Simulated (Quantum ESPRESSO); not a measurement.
# Collinear magnetic orders of NiPSe3 with Quantum ESPRESSO

Aim: find out which collinear order of NiPSe3 costs least.

Calculated with Quantum ESPRESSO 7.5; LDA; plane waves with GBRV 1.5 LDA potentials, no spin-orbit coupling.

### Step 1. Set-up

The structure is monoclinic, space group C2/m (No. 12). The conventional cell has a = 6.160 Å, b = 10.677 Å, c = 6.932 Å, α = 90.00°, β = 107.18°, γ = 90.00°. Nearest to Ni lie 6 Se at 2.50 to 2.51 Å. Nearest to P lie 1 P at 2.24 Å and 3 Se at 2.25 Å. Nearest to Se lie 1 P at 2.25 Å and 2 Ni at 2.50 Å. Nearest to Se lie 1 P at 2.25 Å and 2 Ni at 2.50 to 2.51 Å. Farther neighbours and most contacts between anions are not listed.

The cell comes from Materials Project 2023-11-01, a database of computed structures, and need not be the stable phase.

### Step 2. Run 1 (ferro ++)

The signs are those of the starting moments on the seeded atoms, the atoms that are given a moment.

File pw.in:

```
&CONTROL
  calculation = 'scf'
  prefix = 'pwscf'
  outdir = './tmp'
  pseudo_dir = './pseudo'
  disk_io = 'nowf'
/
&SYSTEM
  ibrav = 0
  celldm(1) = 8
  nat = 10
  ntyp = 3
  ecutwfc = 40
  ecutrho = 280
  nbnd = 57
  occupations = 'smearing'
  smearing = 'fd'
  degauss = 0.00367493
  nspin = 2
  starting_magnetization(1) = 0.1111
  starting_magnetization(2) = 0
  starting_magnetization(3) = 0
/
&ELECTRONS
  conv_thr = 2d-08
  electron_maxstep = 150
  mixing_beta = 0.3
/
ATOMIC_SPECIES
Ni     58.6934 ni_lda_v1.4.uspp.F.UPF
P      30.9738 p_lda_v1.5.uspp.F.UPF
Se     78.9710 se_lda_v1.uspp.F.UPF
CELL_PARAMETERS alat
   0.7275873130345   -1.2610132980997    0.0000000000000
   0.7275873130345    1.2610132980997    0.0000000000000
  -0.4836572129840    0.0000000000000    1.5644662278394
ATOMIC_POSITIONS crystal
Ni      0.3333510000    0.6666490000    0.0000000000
Ni      0.6666490000    0.3333510000    0.0000000000
P       0.9435870000    0.9435870000    0.8307960000
P       0.0564130000    0.0564130000    0.1692040000
Se      0.2815500000    0.2815500000    0.7688510000
Se      0.7184500000    0.7184500000    0.2311490000
Se      0.9227560000    0.5644540000    0.7689520000
Se      0.5644540000    0.9227560000    0.7689520000
Se      0.0772440000    0.4355460000    0.2310480000
Se      0.4355460000    0.0772440000    0.2310480000
K_POINTS automatic
4 4 4 0 0 0
```

The run is started by

```
$ OMP_NUM_THREADS=1 mpirun -n 4 pw.x -nk 4 -in pw.in > pw.out
```

What it wrote:

```text
Program PWSCF v.7.5 starts

     Message from routine setup:
     using ibrav=0 with symmetry is DISCOURAGED, use correct ibrav instead

     K-points division:     npool     =       4
     Subspace diagonalization in iterative solution of the eigenvalue problem:

     G-vector sticks info
     --------------------
     sticks:   dense  smooth     PW     G-vecs:    dense   smooth      PW
     Sum        2603    1503    451               116123    50317    8517

     Using Slab Decomposition

     bravais-lattice index     =            0
     lattice parameter (alat)  =       8.0000  a.u.
     unit-cell volume          =    1469.8429 (a.u.)^3
     number of atoms/cell      =           10
     number of atomic types    =            3
     number of electrons       =        82.00
     number of Kohn-Sham states=           57
     kinetic-energy cutoff     =      40.0000  Ry
     charge density cutoff     =     280.0000  Ry
     scf convergence threshold =      2.0E-08
     mixing beta               =       0.3000
     number of iterations used =            8  plain     mixing
     Exchange-correlation= SLA  PZ   NOGX NOGC
                           (   1   1   0   0   0   0   0)

     celldm(1)=   8.000000  celldm(2)=   0.000000  celldm(3)=   0.000000
     celldm(4)=   0.000000  celldm(5)=   0.000000  celldm(6)=   0.000000

     crystal axes: (cart. coord. in units of alat)
               a(1) = (   0.727587  -1.261013   0.000000 )
               a(2) = (   0.727587   1.261013   0.000000 )
               a(3) = (  -0.483657   0.000000   1.564466 )

     reciprocal axes: (cart. coord. in units 2 pi/alat)
               b(1) = (  0.687203 -0.396507  0.212450 )
               b(2) = (  0.687203  0.396507  0.212450 )
               b(3) = ( -0.000000  0.000000  0.639196 )

     PseudoPot. # 1 for Ni read from file:
     ni_lda_v1.4.uspp.F.UPF
     Pseudo is Ultrasoft + core correction, Zval = 18.0
     Generated by new atomic code, or converted to UPF format
     Using radial grid of  865 points,  6 beta functions with:
                l(1) =   0
                l(2) =   0
                l(3) =   1
                l(4) =   1
                l(5) =   2
                l(6) =   2
     Q(r) pseudized with 10 coefficients,  rinner =    0.980   0.980   0.980
                                                       0.980   0.980

     PseudoPot. # 2 for P  read from file:
     p_lda_v1.5.uspp.F.UPF
     Pseudo is Ultrasoft + core correction, Zval =  5.0
     Generated by new atomic code, or converted to UPF format
     Using radial grid of  903 points,  6 beta functions with:
                l(1) =   0
                l(2) =   0
                l(3) =   1
                l(4) =   1
                l(5) =   2
                l(6) =   2
     Q(r) pseudized with  8 coefficients,  rinner =    1.300   1.300   1.300
                                                       1.300   1.300

     PseudoPot. # 3 for Se read from file:
     se_lda_v1.uspp.F.UPF
     Pseudo is Ultrasoft + core correction, Zval =  6.0
     Generated by new atomic code, or converted to UPF format
     Using radial grid of  877 points,  6 beta functions with:
                l(1) =   0
                l(2) =   0
                l(3) =   1
                l(4) =   1
                l(5) =   2
                l(6) =   2
     Q(r) pseudized with  8 coefficients,  rinner =    1.300   1.300   1.300
                                                       1.300   1.300

     atomic species   valence    mass     pseudopotential
     Ni               18.00    58.69340     Ni( 1.00)
     P                 5.00    30.97380     P ( 1.00)
     Se                6.00    78.97100     Se( 1.00)

     Starting magnetic structure
     atomic species   magnetization
     Ni              0.111
     P               0.000
     Se              0.000

      4 Sym. Ops., with inversion, found

   Cartesian axes

     site n.     atom                  positions (alat units)
         1        Ni     tau(   1) = (   0.7275873   0.4202932   0.0000000  )
         2        Ni     tau(   2) = (   0.7275873  -0.4202932   0.0000000  )
         3        P      tau(   3) = (   0.9712634   0.0000000   1.2997523  )
         4        P      tau(   4) = (   0.0002540  -0.0000000   0.2647139  )
         5        Se     tau(   5) = (   0.0378441   0.0000000   1.2028414  )
         6        Se     tau(   6) = (   0.9336733   0.0000000   0.3616248  )
         7        Se     tau(   7) = (   0.7101659  -0.4518236   1.2029994  )
         8        Se     tau(   8) = (   0.7101659   0.4518236   1.2029994  )
         9        Se     tau(   9) = (   0.2613515   0.4518236   0.3614668  )
        10        Se     tau(  10) = (   0.2613515  -0.4518236   0.3614668  )

     number of k points=    24  Fermi-Dirac smearing, width (Ry)=  0.0037
                       cart. coord. in units 2pi/alat
        k(    1) = (   0.0000000   0.0000000   0.0000000), wk =   0.0156250
        k(    2) = (   0.0000000   0.0000000   0.1597989), wk =   0.0312500
        k(    3) = (   0.0000000   0.0000000  -0.3195978), wk =   0.0156250
        k(    4) = (   0.1718007   0.0991266   0.0531125), wk =   0.0625000
        k(    5) = (   0.1718007   0.0991266   0.2129114), wk =   0.0625000
        [... 19 further k-points ...]

     Dense  grid:   116123 G-vectors     FFT dimensions: (  64,  64,  72)

     Smooth grid:    50317 G-vectors     FFT dimensions: (  48,  48,  54)

     Check: negative core charge=   -0.000002
     Generating pointlists ...
     new r_m :   0.2437 (alat units)  1.9496 (a.u.) for type    1
     new r_m :   0.2184 (alat units)  1.7471 (a.u.) for type    2
     new r_m :   0.2189 (alat units)  1.7512 (a.u.) for type    3

     Initial potential from superposition of free atoms

     starting charge      77.9994, renormalised to      82.0000
     Starting wfcs are   58 randomized atomic wfcs

     Self-consistent Calculation

     iteration #  1     ecut=    40.00 Ry     beta= 0.30
     Davidson diagonalization with overlap
     ethr =  1.00E-02,  avg # of iterations =  4.5

     total energy              =    -957.81906412 Ry
     estimated scf accuracy    <      47.81932069 Ry

     total magnetization       =     2.49 Bohr mag/cell
     absolute magnetization    =     3.38 Bohr mag/cell

     iteration #  2     ecut=    40.00 Ry     beta= 0.30
     Davidson diagonalization with overlap
     ethr =  1.00E-02,  avg # of iterations =  3.0

     total energy              =    -976.36421053 Ry
     estimated scf accuracy    <      47.23314395 Ry

     total magnetization       =     0.23 Bohr mag/cell
     absolute magnetization    =     0.29 Bohr mag/cell

     iteration #  3     ecut=    40.00 Ry     beta= 0.30
     Davidson diagonalization with overlap
     ethr =  1.00E-02,  avg # of iterations =  2.0

     total energy              =    -975.44929771 Ry
     estimated scf accuracy    <      11.37721403 Ry

     total magnetization       =     0.29 Bohr mag/cell
     absolute magnetization    =     0.38 Bohr mag/cell

     [... further iterations left out ...]

     iteration # 19     ecut=    40.00 Ry     beta= 0.30
     Davidson diagonalization with overlap
     ethr =  5.63E-09,  avg # of iterations =  1.6

     total energy              =    -976.72932257 Ry
     estimated scf accuracy    <       0.00000070 Ry

     total magnetization       =     0.01 Bohr mag/cell
     absolute magnetization    =     0.01 Bohr mag/cell

     iteration # 20     ecut=    40.00 Ry     beta= 0.30
     Davidson diagonalization with overlap
     ethr =  8.48E-10,  avg # of iterations =  3.9

     total energy              =    -976.72932391 Ry
     estimated scf accuracy    <       0.00000015 Ry

     total magnetization       =    -0.00 Bohr mag/cell
     absolute magnetization    =     0.00 Bohr mag/cell

     iteration # 21     ecut=    40.00 Ry     beta= 0.30
     Davidson diagonalization with overlap
     ethr =  1.86E-10,  avg # of iterations =  4.5

     total energy              =    -976.72932395 Ry
     estimated scf accuracy    <       0.00000004 Ry

     total magnetization       =    -0.00 Bohr mag/cell
     absolute magnetization    =     0.00 Bohr mag/cell

     iteration # 22     ecut=    40.00 Ry     beta= 0.30
     Davidson diagonalization with overlap
     ethr =  5.40E-11,  avg # of iterations =  3.4

     Magnetic moment per site  (integrated on atomic sphere of radius R)
     atom   1 (R=0.244)  charge= 16.6493  magn=  0.0001
     atom   2 (R=0.244)  charge= 16.6493  magn=  0.0001
     atom   3 (R=0.218)  charge=  2.5384  magn= -0.0000
     atom   4 (R=0.218)  charge=  2.5384  magn= -0.0000
     atom   5 (R=0.219)  charge=  2.9800  magn= -0.0000
     atom   6 (R=0.219)  charge=  2.9800  magn= -0.0000
     atom   7 (R=0.219)  charge=  2.9798  magn=  0.0000
     atom   8 (R=0.219)  charge=  2.9798  magn=  0.0000
     atom   9 (R=0.219)  charge=  2.9798  magn=  0.0000
     atom  10 (R=0.219)  charge=  2.9798  magn=  0.0000

     End of self-consistent calculation

     [... lines left out ...]
     the Fermi energy is     6.8739 ev

!    total energy              =    -976.72932402 Ry
     estimated scf accuracy    <       0.00000001 Ry
     smearing contrib. (-TS)   =      -0.00369696 Ry
     internal energy E=F+TS    =    -976.72562706 Ry

     The total energy is F=E-TS. E is the sum of the following terms:
     one-electron contribution =    -805.42889105 Ry
     hartree contribution      =     434.98694723 Ry
     xc contribution           =    -257.58209619 Ry
     ewald contribution        =    -348.70158704 Ry

     total magnetization       =     0.00 Bohr mag/cell
     absolute magnetization    =     0.00 Bohr mag/cell

     convergence has been achieved in  22 iterations

=------------------------------------------------------------------------------=
   JOB DONE.
=------------------------------------------------------------------------------=
```

Elapsed: 3.4 min, on 4 MPI ranks of Arm Neoverse V2, shared host; peak memory 1.2 GiB.

Spin moment in the atom's sphere by atom:

```tsv
atom	spin moment in the atom's sphere (μB)
Ni1	0.0001
Ni2	0.0001
P3	0.0000
P4	0.0000
Se5	0.0000
Se6	0.0000
Se7	0.0000
Se8	0.0000
Se9	0.0000
Se10	0.0000
```

Read from the output:

| Quantity | Value |
| --- | --- |
| smearing term TS | 0.05030 eV |
| magnetization | 0 μB |
| absolute magnetization | 0 μB |
| final state | non-magnetic |

### Step 3. Start 2: antiferro +−

Edit pw.in of step 2 so:

```diff
@@ -11,6 +11,6 @@
   nat = 10
-  ntyp = 3
+  ntyp = 4
   ecutwfc = 40
   ecutrho = 280
-  nbnd = 57
+  nbnd = 55
   occupations = 'smearing'
@@ -20,4 +20,5 @@
   starting_magnetization(1) = 0.1111
-  starting_magnetization(2) = 0
+  starting_magnetization(2) = -0.1111
   starting_magnetization(3) = 0
+  starting_magnetization(4) = 0
 /
@@ -29,3 +30,4 @@
 ATOMIC_SPECIES
-Ni     58.6934 ni_lda_v1.4.uspp.F.UPF
+Ni1    58.6934 ni_lda_v1.4.uspp.F.UPF
+Ni2    58.6934 ni_lda_v1.4.uspp.F.UPF
 P      30.9738 p_lda_v1.5.uspp.F.UPF
@@ -37,4 +39,4 @@
 ATOMIC_POSITIONS crystal
-Ni      0.3333510000    0.6666490000    0.0000000000
-Ni      0.6666490000    0.3333510000    0.0000000000
+Ni1     0.3333510000    0.6666490000    0.0000000000
+Ni2     0.6666490000    0.3333510000    0.0000000000
 P       0.9435870000    0.9435870000    0.8307960000
```

What it wrote:

```text
[banner, memory and clock lines left out]
Program PWSCF v.7.5 starts

     Message from routine setup:
     using ibrav=0 with symmetry is DISCOURAGED, use correct ibrav instead

     bravais-lattice index     =            0
     lattice parameter (alat)  =       8.0000  a.u.
     unit-cell volume          =    1469.8429 (a.u.)^3
     number of atoms/cell      =           10
     number of atomic types    =            4
     number of electrons       =        82.00
     number of Kohn-Sham states=           55
     kinetic-energy cutoff     =      40.0000  Ry
     charge density cutoff     =     280.0000  Ry
     scf convergence threshold =      2.0E-08
     mixing beta               =       0.3000
     number of iterations used =            8  plain     mixing
     Exchange-correlation= SLA  PZ   NOGX NOGC
                           (   1   1   0   0   0   0   0)

     celldm(1)=   8.000000  celldm(2)=   0.000000  celldm(3)=   0.000000
     celldm(4)=   0.000000  celldm(5)=   0.000000  celldm(6)=   0.000000

     crystal axes: (cart. coord. in units of alat)
               a(1) = (   0.727587  -1.261013   0.000000 )
               a(2) = (   0.727587   1.261013   0.000000 )
               a(3) = (  -0.483657   0.000000   1.564466 )

     reciprocal axes: (cart. coord. in units 2 pi/alat)
               b(1) = (  0.687203 -0.396507  0.212450 )
               b(2) = (  0.687203  0.396507  0.212450 )
               b(3) = ( -0.000000  0.000000  0.639196 )

     PseudoPot. # 1 for Ni read from file:
     ni_lda_v1.4.uspp.F.UPF
     Pseudo is Ultrasoft + core correction, Zval = 18.0

     PseudoPot. # 2 for Ni read from file:
     ni_lda_v1.4.uspp.F.UPF
     Pseudo is Ultrasoft + core correction, Zval = 18.0

     PseudoPot. # 3 for P  read from file:
     p_lda_v1.5.uspp.F.UPF
     Pseudo is Ultrasoft + core correction, Zval =  5.0

     PseudoPot. # 4 for Se read from file:
     se_lda_v1.uspp.F.UPF
     Pseudo is Ultrasoft + core correction, Zval =  6.0

     atomic species   valence    mass     pseudopotential
     Ni1              18.00    58.69340     Ni( 1.00)
     Ni2              18.00    58.69340     Ni( 1.00)
     P                 5.00    30.97380     P ( 1.00)
     Se                6.00    78.97100     Se( 1.00)

     Starting magnetic structure
     atomic species   magnetization
     Ni1             0.111
     Ni2            -0.111
     P               0.000
     Se              0.000

      2 Sym. Ops. (no inversion) found

   Cartesian axes

     site n.     atom                  positions (alat units)
         1        Ni1    tau(   1) = (   0.7275873   0.4202932   0.0000000  )
         2        Ni2    tau(   2) = (   0.7275873  -0.4202932   0.0000000  )
         3        P      tau(   3) = (   0.9712634   0.0000000   1.2997523  )
         4        P      tau(   4) = (   0.0002540  -0.0000000   0.2647139  )
         5        Se     tau(   5) = (   0.0378441   0.0000000   1.2028414  )
         6        Se     tau(   6) = (   0.9336733   0.0000000   0.3616248  )
         7        Se     tau(   7) = (   0.7101659  -0.4518236   1.2029994  )
         8        Se     tau(   8) = (   0.7101659   0.4518236   1.2029994  )
         9        Se     tau(   9) = (   0.2613515   0.4518236   0.3614668  )
        10        Se     tau(  10) = (   0.2613515  -0.4518236   0.3614668  )

     number of k points=    24  Fermi-Dirac smearing, width (Ry)=  0.0037
                       cart. coord. in units 2pi/alat
        k(    1) = (   0.0000000   0.0000000   0.0000000), wk =   0.0156250
        k(    2) = (   0.0000000   0.0000000   0.1597989), wk =   0.0312500
        k(    3) = (   0.0000000   0.0000000  -0.3195978), wk =   0.0156250
        k(    4) = (   0.1718007   0.0991266   0.0531125), wk =   0.0625000
        k(    5) = (   0.1718007   0.0991266   0.2129114), wk =   0.0625000
        [... 19 further k-points ...]

     Dense  grid:   116123 G-vectors     FFT dimensions: (  64,  64,  72)

     Smooth grid:    50317 G-vectors     FFT dimensions: (  48,  48,  54)

     Check: negative core charge=   -0.000002
     Generating pointlists ...
     new r_m :   0.2437 (alat units)  1.9496 (a.u.) for type    1
     new r_m :   0.2437 (alat units)  1.9496 (a.u.) for type    2
     new r_m :   0.2184 (alat units)  1.7471 (a.u.) for type    3
     new r_m :   0.2189 (alat units)  1.7512 (a.u.) for type    4

     Initial potential from superposition of free atoms

     starting charge      77.9994, renormalised to      82.0000
     Starting wfcs are   58 randomized atomic wfcs

     Self-consistent Calculation

     iteration #  1     ecut=    40.00 Ry     beta= 0.30
     Davidson diagonalization with overlap
     ethr =  1.00E-02,  avg # of iterations =  3.8

     total energy              =    -958.12322026 Ry
     estimated scf accuracy    <      47.16267127 Ry

     total magnetization       =    -0.00 Bohr mag/cell
     absolute magnetization    =     3.19 Bohr mag/cell

     iteration #  2     ecut=    40.00 Ry     beta= 0.30
     Davidson diagonalization with overlap
     ethr =  1.00E-02,  avg # of iterations =  3.0

     total energy              =    -976.36437200 Ry
     estimated scf accuracy    <      46.50861806 Ry

     total magnetization       =    -0.00 Bohr mag/cell
     absolute magnetization    =     0.26 Bohr mag/cell

     [... further iterations left out ...]

     iteration # 20     ecut=    40.00 Ry     beta= 0.30
     Davidson diagonalization with overlap
     ethr =  3.78E-11,  avg # of iterations =  4.3

     total energy              =    -976.72999470 Ry
     estimated scf accuracy    <       0.00000004 Ry

     total magnetization       =     0.00 Bohr mag/cell
     absolute magnetization    =     1.53 Bohr mag/cell

     iteration # 21     ecut=    40.00 Ry     beta= 0.30
     Davidson diagonalization with overlap
     ethr =  3.78E-11,  avg # of iterations =  1.5

     Magnetic moment per site  (integrated on atomic sphere of radius R)
     atom   1 (R=0.244)  charge= 16.6414  magn=  0.5461
     atom   2 (R=0.244)  charge= 16.6414  magn= -0.5461
     atom   3 (R=0.218)  charge=  2.5373  magn=  0.0000
     atom   4 (R=0.218)  charge=  2.5373  magn=  0.0000
     atom   5 (R=0.219)  charge=  2.9822  magn=  0.0000
     atom   6 (R=0.219)  charge=  2.9822  magn=  0.0000
     atom   7 (R=0.219)  charge=  2.9820  magn= -0.0007
     atom   8 (R=0.219)  charge=  2.9820  magn=  0.0007
     atom   9 (R=0.219)  charge=  2.9820  magn=  0.0007
     atom  10 (R=0.219)  charge=  2.9820  magn= -0.0007

     End of self-consistent calculation

     [... lines left out ...]
     the Fermi energy is     6.8556 ev

!    total energy              =    -976.72999471 Ry
     estimated scf accuracy    <          1.5E-09 Ry
     smearing contrib. (-TS)   =      -0.00268005 Ry
     internal energy E=F+TS    =    -976.72731466 Ry

     The total energy is F=E-TS. E is the sum of the following terms:
     one-electron contribution =    -805.25216371 Ry
     hartree contribution      =     434.82699022 Ry
     xc contribution           =    -257.60055413 Ry
     ewald contribution        =    -348.70158704 Ry

     total magnetization       =     0.00 Bohr mag/cell
     absolute magnetization    =     1.53 Bohr mag/cell

     convergence has been achieved in  21 iterations
```

The job ended after 3.1 min (4 MPI ranks; peak memory 1.2 GiB).

Spin moment in the atom's sphere by atom:

```tsv
atom	spin moment in the atom's sphere (μB)
Ni1	0.546
Ni2	-0.546
P3	0.000
P4	0.000
Se5	0.000
Se6	0.000
Se7	-0.001
Se8	0.001
Se9	0.001
Se10	-0.001
```

This step gave:

```yaml
smearing_term_ts: 0.03646 eV
magnetization: 0 μB
absolute_magnetization: 1.527 μB
final_state: antiferromagnetic
```

### Step 4. Energies of the orders

An order is kept where moments of 0.15 μB or more survive with the typed signs; meshes match where a doubled cell samples the same k points as the first cell.

Orders:

```tsv
start	final state	typed order kept	energy over the lowest (meV a seeded atom)	largest site moment (μB)	net moment (μB a cell of the first run)	mesh matched	CPU time (s)
ferro ++	non-magnetic	no	4.563	0	0	yes	804.7
antiferro +-	antiferromagnetic	yes	0	0.5461	0	yes	750.8
```

(Part 1 of 2 ends here.)

[Logs and program files are shortened in this print: banners, set-up blocks, solver, clock and traceback lines can be left out without a mark of their own.]

[Logs are printed without paths, hosts, clocks, repeated set-up lines and the standing remarks that a program may print on its own settings, such as how far it seeks lower states.]

[Hosts, paths, dates, database ids (printed as entryN), source tags and the programs' standing remarks are cut or masked in the printed files.]

[Where a cell is said to come from a database of computed structures, the database is the Materials Project.]
